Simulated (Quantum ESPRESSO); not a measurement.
# Angle-resolved view of bilayer H-MoWS4, part 5 of 8

How far below the vacuum do the levels of bilayer H-MoWS4 lie, and where along the normal do they sit? Spin–orbit coupling is left out of the bands unless a step names it.

Quantum ESPRESSO 7.5; DFT, PBEsol, plane waves, ultrasoft GBRV pseudopotentials, scalar-relativistic.

So far, gap on the k-mesh (eV): step 2 (the crystal that the slab is cut from) 1.00; step 4 (6 atoms, with dipole) 1.14.

## 6. Projected DOS and spectra (continued)

The intensity has structure finer than the step of the table below, so its rows give means over 1 eV, whole bins alone (the curve runs from -17.2 to 1.40 eV). Peaks (eV: height): S K-beta -2.4: 100.0; S K-beta, E along x -5.9: 79.9, -3.7: 88.5, -2.4: 86.9; S K-beta, E along y -5.9: 79.9, -3.7: 88.5, -2.4: 86.9; S K-beta, E along z -4.5: 101, -2.4: 126; S L2,3 -12.8: 99.8.

Shapes are the site's partial DOS without matrix elements, which overweights lines from ligand s bands. Intensity against emission energy less the core level's binding energy, zero at the valence-band maximum; means over each step; values in % of the unpolarised maximum:

```
emission energy less the core level's binding energy (eV)  S K-beta  S K-beta, E along x  S K-beta, E along y  S K-beta, E along z  S L2,3  Mo L-beta2  W L-beta5
                                                      -16     0.440                0.409                0.409                0.502   0.335        2.78       11.0
                                                      -15     0.887                0.792                0.792                 1.08    6.11        4.60       14.5
                                                      -14      1.63                 1.58                 1.58                 1.74    18.2        9.42       18.8
                                                      -13      2.50                 2.25                 2.25                 3.01    73.3        17.6       22.1
                                                      -12      1.29                 1.16                 1.16                 1.56    8.41        13.9       23.1
                                                      -11      1.17                 1.14                 1.14                 1.22   0.261        7.96       23.7
                                                      -10      1.60                 1.59                 1.59                 1.61   0.109        7.31       26.6
                                                       -9      2.59                 2.62                 2.62                 2.55  0.0661        9.37       33.1
                                                       -8      5.89                 5.99                 5.99                 5.68  0.0616        15.4       44.1
                                                       -7      27.2                 28.6                 28.6                 24.5   0.865        32.3       59.4
                                                       -6      66.1                 72.6                 72.6                 53.1    2.13        61.5       75.5
                                                       -5      68.0                 62.0                 62.0                 79.9    4.93        77.7       88.7
                                                       -4      81.7                 80.2                 80.2                 84.8    4.32        95.1       97.3
                                                       -3      81.5                 77.7                 77.7                 89.0    2.62        99.9       99.6
                                                       -2      87.8                 76.6                 76.6                  110    2.50        98.0       94.8
                                                       -1      44.0                 39.6                 39.6                 52.7    1.03        84.1       81.9
                                                        0      10.3                 8.94                 8.94                 13.0   0.186        41.6       63.0
```

Recipe: projected DOS times atomic cross section and asymmetry factor (linear light, 10° from the polarisation), occupied states only, a Lorentzian width of 0.05 eV growing by 0 eV per eV of binding energy, and a resolution of 0.2 eV. Each atom is damped by exp[−depth/(λ cos θ)], θ = 75° from the normal, λ from the universal curve. Curves are cut 10 eV under the photon energy, above any shell that the free atom's threshold puts out of reach, or at the lower edge of the window: 11.2 eV at 21.2 eV, 17.2 eV at 40.8 eV, 17.2 eV at 1486.7 eV, 17.2 eV at 5414.7 eV and 17.2 eV at 8047.8 eV. Matrix elements of the solid and inelastic losses aren't modelled, nor non-dipole terms, which matter above 3 keV.

Share of each shell in the spectrum's area (%), by photon energy:

```csv
shell,21.2 eV,40.8 eV,1486.7 eV,5414.7 eV,8047.8 eV
S 3s,0.0,18.2,36.8,49.7,53.5
S 3p,47.9,11.5,17.7,5.5,3.7
Mo 5s,0.0,0.2,0.8,1.8,2.4
Mo 4d,46.7,69.6,27.3,8.0,4.9
W 6s,0.0,0.0,0.4,1.7,2.7
W 6p,0.1,0.0,0.3,1.4,2.0
W 5d,5.1,0.4,16.0,31.0,29.9
```

## 7. Bands by layer

The bands are solved at chosen points on the fixed potential, and their plane-wave coefficients give each state's share by layer.

bands.in

```
&control
  calculation = 'bands'
  prefix = 'pes'
  outdir = './tmp'
  pseudo_dir = './pp'
  verbosity = 'high'
  tefield = .true.
  dipfield = .true.
/
&system
  ibrav = 0
  nat = 6
  ntyp = 3
  ecutwfc = 40.0
  ecutrho = 200.0
  occupations = 'smearing'
  nbnd = 34
  smearing = 'fd'
  degauss = 0.00147
  edir = 3
  emaxpos = 0.98
  eopreg = 0.04
  eamp = 0.0
/
&electrons
  conv_thr = 6e-09
  mixing_beta = 0.3
  electron_maxstep = 120
  mixing_mode = 'local-TF'
  diago_full_acc = .true.
/
ATOMIC_SPECIES
S 32.0600 s_pbesol_v1.4.uspp.F.UPF
Mo 95.9500 mo_pbesol_v1.uspp.F.UPF
W 183.8400 w_pbesol_v1.2.uspp.F.UPF
CELL_PARAMETERS angstrom
 3.112819940 -0.000000030 0.000000000
 -1.556410000 2.695781380 0.000000000
 0.000000000 0.000000000 24.630777370
ATOMIC_POSITIONS crystal
S 0.333333330 0.666666620 0.685220020
Mo 0.666666680 0.333333330 0.620998460
S 0.333333330 0.666666690 0.556782350
S 0.666666660 0.333333220 0.443663900
W 0.333333340 0.666666700 0.379283200
S 0.666666660 0.333333440 0.314888120
K_POINTS crystal
48
 0.33333333 0.33333333 0.00000000 1
 0.31666667 0.31666667 0.00000000 1
 0.30000000 0.30000000 0.00000000 1
 0.28333333 0.28333333 0.00000000 1
 0.26666667 0.26666667 0.00000000 1
 0.25000000 0.25000000 0.00000000 1
 ! [... 40 more points ...]
 0.36666667 0.26666667 0.00000000 1
 0.35000000 0.30000000 0.00000000 1
```

On the command line:

```sh
$ OMP_NUM_THREADS=1 mpirun -n 8 pw.x -nk 8 -in bands.in > bands.out
```

The log of the run:

```text
[banner, memory and clock lines left out]
Program PWSCF v.7.5 starts

          URL

     Presently no symmetry can be used with electric field

     Atomic positions and unit cell read from directory:
     ./tmp/pes.save/

     G-vector sticks info

     bravais-lattice index     =            0
     lattice parameter (alat)  =       5.8824  a.u.
     unit-cell volume          =    1394.8047 (a.u.)^3
     number of atoms/cell      =            6
     number of atomic types    =            3
     number of electrons       =        52.00
     number of Kohn-Sham states=           34
     kinetic-energy cutoff     =      40.0000  Ry
     charge density cutoff     =     200.0000  Ry
     Exchange-correlation= SLA  PW   PSX  PSC
                           (   1   4  10   8   0   0   0)

     celldm(1)=   5.882377  celldm(2)=   0.000000  celldm(3)=   0.000000
     celldm(4)=   0.000000  celldm(5)=   0.000000  celldm(6)=   0.000000

     crystal axes: (cart. coord. in units of alat)
               a(1) = (   1.000000  -0.000000   0.000000 )
               a(2) = (  -0.500000   0.866025   0.000000 )
               a(3) = (   0.000000   0.000000   7.912689 )

     reciprocal axes: (cart. coord. in units 2 pi/alat)
               b(1) = (  1.000000  0.577350 -0.000000 )
               b(2) = (  0.000000  1.154700 -0.000000 )
               b(3) = ( -0.000000 -0.000000  0.126379 )

     PseudoPot. # 1 for S  read from file:
     ./pp/s_pbesol_v1.4.uspp.F.UPF
     Pseudo is Ultrasoft + core correction, Zval =  6.0
     Generated by new atomic code, or converted to UPF format
     Using radial grid of  907 points,  6 beta functions with:
                l(1) =   0
                l(2) =   0
                l(3) =   1
                l(4) =   1
                l(5) =   2
                l(6) =   2
     Q(r) pseudized with  8 coefficients,  rinner =    1.300   1.300   1.300
                                                       1.300   1.300

     PseudoPot. # 2 for Mo read from file:
     ./pp/mo_pbesol_v1.uspp.F.UPF
     Pseudo is Ultrasoft + core correction, Zval = 14.0
     Generated by new atomic code, or converted to UPF format
     Using radial grid of  889 points,  6 beta functions with:
                l(1) =   0
                l(2) =   0
                l(3) =   1
                l(4) =   1
                l(5) =   2
                l(6) =   2
     Q(r) pseudized with  6 coefficients,  rinner =    1.000   1.000   1.000
                                                       1.000   1.000

     PseudoPot. # 3 for W  read from file:
     ./pp/w_pbesol_v1.2.uspp.F.UPF
     Pseudo is Ultrasoft + core correction, Zval = 14.0
     Generated by new atomic code, or converted to UPF format
     Using radial grid of  923 points,  8 beta functions with:
                l(1) =   0
                l(2) =   0
                l(3) =   0
                l(4) =   1
                l(5) =   1
                l(6) =   2
                l(7) =   2
                l(8) =   3
     Q(r) pseudized with  6 coefficients,  rinner =    1.350   1.350   1.350
                                                       1.350   1.350   1.350
                                                       1.350

     atomic species   valence    mass     pseudopotential
     S                 6.00    32.06000     S ( 1.00)
     Mo               14.00    95.95000     Mo( 1.00)
     W                14.00   183.84000     W ( 1.00)

     No symmetry found

                                    s                        frac. trans.

      isym =  1     identity

 cryst.   s( 1) = (     1          0          0      )
                  (     0          1          0      )
                  (     0          0          1      )

 cart.    s( 1) = (  1.0000000  0.0000000  0.0000000 )
                  (  0.0000000  1.0000000  0.0000000 )
                  (  0.0000000  0.0000000  1.0000000 )

   Cartesian axes

     site n.     atom                  positions (alat units)
         1        S      tau(   1) = (   0.0000000   0.5773503   5.4219332  )
         2        Mo     tau(   2) = (   0.5000000   0.2886752   4.9137679  )
         3        S      tau(   3) = (  -0.0000000   0.5773503   4.4056458  )
         4        S      tau(   4) = (   0.5000000   0.2886751   3.5105746  )
         5        W      tau(   5) = (  -0.0000000   0.5773503   3.0011502  )
         6        S      tau(   6) = (   0.4999999   0.2886752   2.4916119  )

   Crystallographic axes

     site n.     atom                  positions (cryst. coord.)
         1        S      tau(   1) = (  0.3333333  0.6666666  0.6852200  )
         2        Mo     tau(   2) = (  0.6666667  0.3333333  0.6209985  )
         3        S      tau(   3) = (  0.3333333  0.6666667  0.5567823  )
         4        S      tau(   4) = (  0.6666667  0.3333332  0.4436639  )
         5        W      tau(   5) = (  0.3333333  0.6666667  0.3792832  )
         6        S      tau(   6) = (  0.6666667  0.3333334  0.3148881  )

     number of k points=    48  Fermi-Dirac smearing, width (Ry)=  0.0015
                       cart. coord. in units 2pi/alat
        k(    1) = (   0.3333333   0.5773502   0.0000000), wk =   0.0416667
        k(    2) = (   0.3166667   0.5484827   0.0000000), wk =   0.0416667
        k(    3) = (   0.3000000   0.5196152   0.0000000), wk =   0.0416667
        k(    4) = (   0.2833333   0.4907477   0.0000000), wk =   0.0416667
        k(    5) = (   0.2666667   0.4618802   0.0000000), wk =   0.0416667
        k(    6) = (   0.2500000   0.4330127   0.0000000), wk =   0.0416667
        k(    7) = (   0.2333333   0.4041452   0.0000000), wk =   0.0416667
        k(    8) = (   0.2166667   0.3752777   0.0000000), wk =   0.0416667
        k(    9) = (   0.2000000   0.3464101   0.0000000), wk =   0.0416667
        k(   10) = (   0.1833333   0.3175426   0.0000000), wk =   0.0416667
        k(   11) = (   0.1666667   0.2886751   0.0000000), wk =   0.0416667
        k(   12) = (   0.1500000   0.2598076   0.0000000), wk =   0.0416667
        k(   13) = (   0.1333333   0.2309401   0.0000000), wk =   0.0416667
        k(   14) = (   0.1166667   0.2020726   0.0000000), wk =   0.0416667
        k(   15) = (   0.1000000   0.1732051   0.0000000), wk =   0.0416667
        k(   16) = (   0.0833333   0.1443376   0.0000000), wk =   0.0416667
[...]
cryst. coord.
[...]
k(   41) = (   0.4666667   0.0666667   0.0000000), wk =   0.0416667
        k(   42) = (   0.4500000   0.1000000   0.0000000), wk =   0.0416667
        k(   43) = (   0.4333333   0.1333333   0.0000000), wk =   0.0416667
        k(   44) = (   0.4166667   0.1666667   0.0000000), wk =   0.0416667
        k(   45) = (   0.4000000   0.2000000   0.0000000), wk =   0.0416667
        k(   46) = (   0.3833333   0.2333333   0.0000000), wk =   0.0416667
        k(   47) = (   0.3666667   0.2666667   0.0000000), wk =   0.0416667
        k(   48) = (   0.3500000   0.3000000   0.0000000), wk =   0.0416667

     Dense  grid:    66515 G-vectors     FFT dimensions: (  27,  27, 216)

     Smooth grid:    47677 G-vectors     FFT dimensions: (  24,  24, 192)

     Dynamical RAM for                 wfc:       3.09 MB

     Dynamical RAM for     wfc (w. buffer):       3.09 MB

     Dynamical RAM for           str. fact:       3.04 MB

     Dynamical RAM for           local pot:       0.00 MB

     Dynamical RAM for          nlocal pot:      10.55 MB

     Dynamical RAM for                qrad:       8.18 MB

     Dynamical RAM for          rho,v,vnew:       6.65 MB

     Dynamical RAM for           G-vectors:       4.17 MB

     Dynamical RAM for          h,s,v(r/c):       0.21 MB

     Dynamical RAM for          <psi|beta>:       0.06 MB

     Dynamical RAM for                 psi:       6.18 MB

     Dynamical RAM for                hpsi:       6.18 MB

     Dynamical RAM for                spsi:       6.18 MB

     Dynamical RAM for      wfcinit/wfcrot:       6.21 MB

     Dynamical RAM for           addusdens:      49.35 MB

     The potential is recalculated from file :
     ./tmp/pes.save/charge-density

     negative rho (up, down):  6.903E-02 0.000E+00

     Adding external electric field

     Computed dipole along edir(3) :
        Elec. dipole          0.0031 Ry au,          0.0079 Debye
        Ion. dipole           0.0030 Ry au,          0.0077 Debye
        Dipole               -0.0050 Ry au,         -0.0127 Debye
        Dipole field         -0.0000 Ry au,

        Potential amp.        0.0040 Ry
        Total length         44.6836 bohr

     Starting wfcs are   42 randomized atomic wfcs

     Band Structure Calculation
     Davidson diagonalization with overlap

     Computing kpt #:     1  of     6 on this pool

     Computing kpt #:     2  of     6 on this pool

     Computing kpt #:     3  of     6 on this pool

     Computing kpt #:     4  of     6 on this pool

     Computing kpt #:     5  of     6 on this pool

     Computing kpt #:     6  of     6 on this pool

     ethr =  1.15E-11,  avg # of iterations = 41.5

     End of band structure calculation

          k = 0.3333 0.5774 0.0000 (  5952 PWs)   bands (ev):

   -71.1060 -58.0664 -35.5048 -35.4654 -35.3405 -32.3860 -32.3357 -32.2300
    -9.5135  -9.4680  -9.3317  -9.2625  -3.2803  -3.0393  -2.8364  -2.2958
    -1.9479  -1.6306  -1.2436  -1.1649  -0.5729  -0.4847   0.3554   0.3567
     2.5579   2.7846   4.5465   4.8894   5.2399   6.1243   6.2335   6.8716
     7.7040   8.5808

          k = 0.3167 0.5485 0.0000 (  5970 PWs)   bands (ev):

   -71.1061 -58.0666 -35.5129 -35.4555 -35.3408 -32.3937 -32.3254 -32.2304
    -9.5263  -9.4788  -9.3373  -9.2736  -3.2597  -3.0212  -2.8900  -2.3733
    -1.8555  -1.5807  -1.2460  -1.1260  -0.6170  -0.4513   0.2980   0.4477
     2.5272   2.7455   4.5780   4.9373   5.2587   6.1240   6.2170   6.8459
     7.6848   8.5522

          k = 0.3000 0.5196 0.0000 (  5980 PWs)   bands (ev):

   -71.1064 -58.0673 -35.5249 -35.4363 -35.3421 -32.4062 -32.3048 -32.2317
    -9.5703  -9.5095  -9.3557  -9.3082  -3.1974  -3.0083  -2.9502  -2.5100
    -1.6848  -1.4437  -1.2730  -1.0237  -0.6853  -0.4184   0.2964   0.5621
     2.4407   2.6376   4.6582   5.0550   5.3101   6.0723   6.2134   6.7747
     7.6296   8.4793

          k = 0.2833 0.4907 0.0000 (  5998 PWs)   bands (ev):

   -71.1070 -58.0686 -35.5337 -35.4150 -35.3442 -32.4155 -32.2815 -32.2341
    -9.6522  -9.5565  -9.3943  -9.3620  -3.1308  -3.0580  -2.8531  -2.6308
    -1.5457  -1.3157  -1.2369  -0.9050  -0.7279  -0.4144   0.3650   0.6897
     2.3190   2.4889   4.7447   5.1756   5.3911   5.9565   6.2439   6.6731
     7.5422   8.3843

          k = 0.2667 0.4619 0.0000 (  5992 PWs)   bands (ev):

[...]
7.4356   8.2804

          k = 0.2500 0.4330 0.0000 (  6002 PWs)   bands (ev):

[...]
7.3311   8.1735

          k = 0.2333 0.4041 0.0000 (  5976 PWs)   bands (ev):

[...]
7.2433   8.0689

          k = 0.2167 0.3753 0.0000 (  5980 PWs)   bands (ev):

[...]
7.1713   7.9651

          k = 0.2000 0.3464 0.0000 (  5980 PWs)   bands (ev):

[...]
7.1033   7.8537

          k = 0.1833 0.3175 0.0000 (  5972 PWs)   bands (ev):

[...]
7.0245   7.7234

          k = 0.1667 0.2887 0.0000 (  5966 PWs)   bands (ev):

[...]
6.9224   7.5658

          k = 0.1500 0.2598 0.0000 (  5938 PWs)   bands (ev):

[...]
6.7910   7.3785

          k = 0.1333 0.2309 0.0000 (  5930 PWs)   bands (ev):

[...]
6.6313   7.1654

          k = 0.1167 0.2021 0.0000 (  5920 PWs)   bands (ev):

[...]
6.4502   6.9345

          k = 0.1000 0.1732 0.0000 (  5902 PWs)   bands (ev):

[...]
k = 0.0833 0.1443 0.0000 (  5884 PWs)   bands (ev):

[...]
k = 0.4667 0.3464 0.0000 (  5994 PWs)   bands (ev):

[...]
7.1666   7.3810

          k = 0.4500 0.3753 0.0000 (  5964 PWs)   bands (ev):

[...]
7.1444   7.3460

          k = 0.4333 0.4041 0.0000 (  5984 PWs)   bands (ev):

[...]
6.9663   7.5704

          k = 0.4167 0.4330 0.0000 (  5990 PWs)   bands (ev):

[...]
7.1215   7.8175

          k = 0.4000 0.4619 0.0000 (  6000 PWs)   bands (ev):

[...]
7.3150   8.0625

          k = 0.3833 0.4907 0.0000 (  6002 PWs)   bands (ev):

[...]
7.4844   8.2798

          k = 0.3667 0.5196 0.0000 (  5996 PWs)   bands (ev):

   -71.1063 -58.0671 -35.5305 -35.4328 -35.3418 -32.4124 -32.3008 -32.2313
    -9.5552  -9.5014  -9.3522  -9.2975  -3.2130  -3.0530  -2.9693  -2.5373
    -1.7435  -1.5237  -1.1226  -0.9987  -0.6233  -0.4264   0.2776   0.5321
     2.4625   2.6673   4.6580   5.0629   5.3311   6.1038   6.2326   6.7822
     7.6098   8.4468

          k = 0.3500 0.5485 0.0000 (  5968 PWs)   bands (ev):

   -71.1061 -58.0666 -35.5139 -35.4546 -35.3408 -32.3949 -32.3245 -32.2303
    -9.5245  -9.4776  -9.3370  -9.2721  -3.2615  -3.0235  -2.8973  -2.3777
    -1.8549  -1.6023  -1.2094  -1.1329  -0.6078  -0.4556   0.2976   0.4420
     2.5303   2.7499   4.5774   4.9375   5.2616   6.1290   6.2192   6.8468
     7.6820   8.5483

     XML data file, pseudopotentials, collected wavefunctions

                                        0.00s GPU  (     322 calls)
```

Elapsed: 47 s, on 8 MPI ranks of Arm Neoverse N1, shared host; 6.2 min of CPU time.

(Continued in part 6 of 8.)

[Logs are printed without paths, hosts, clocks, repeated set-up lines and the standing remarks that a program may print on its own settings, such as how far it seeks lower states.]

[Hosts, paths, dates, database ids (printed as entryN), source tags and the programs' standing remarks are cut or masked in the printed files.]

[Maps of the electrostatic potential energy from the unnamed code leave out the sawtooth potential of an applied field or a dipole correction, so their vacuum need not be flat; work functions include it.]
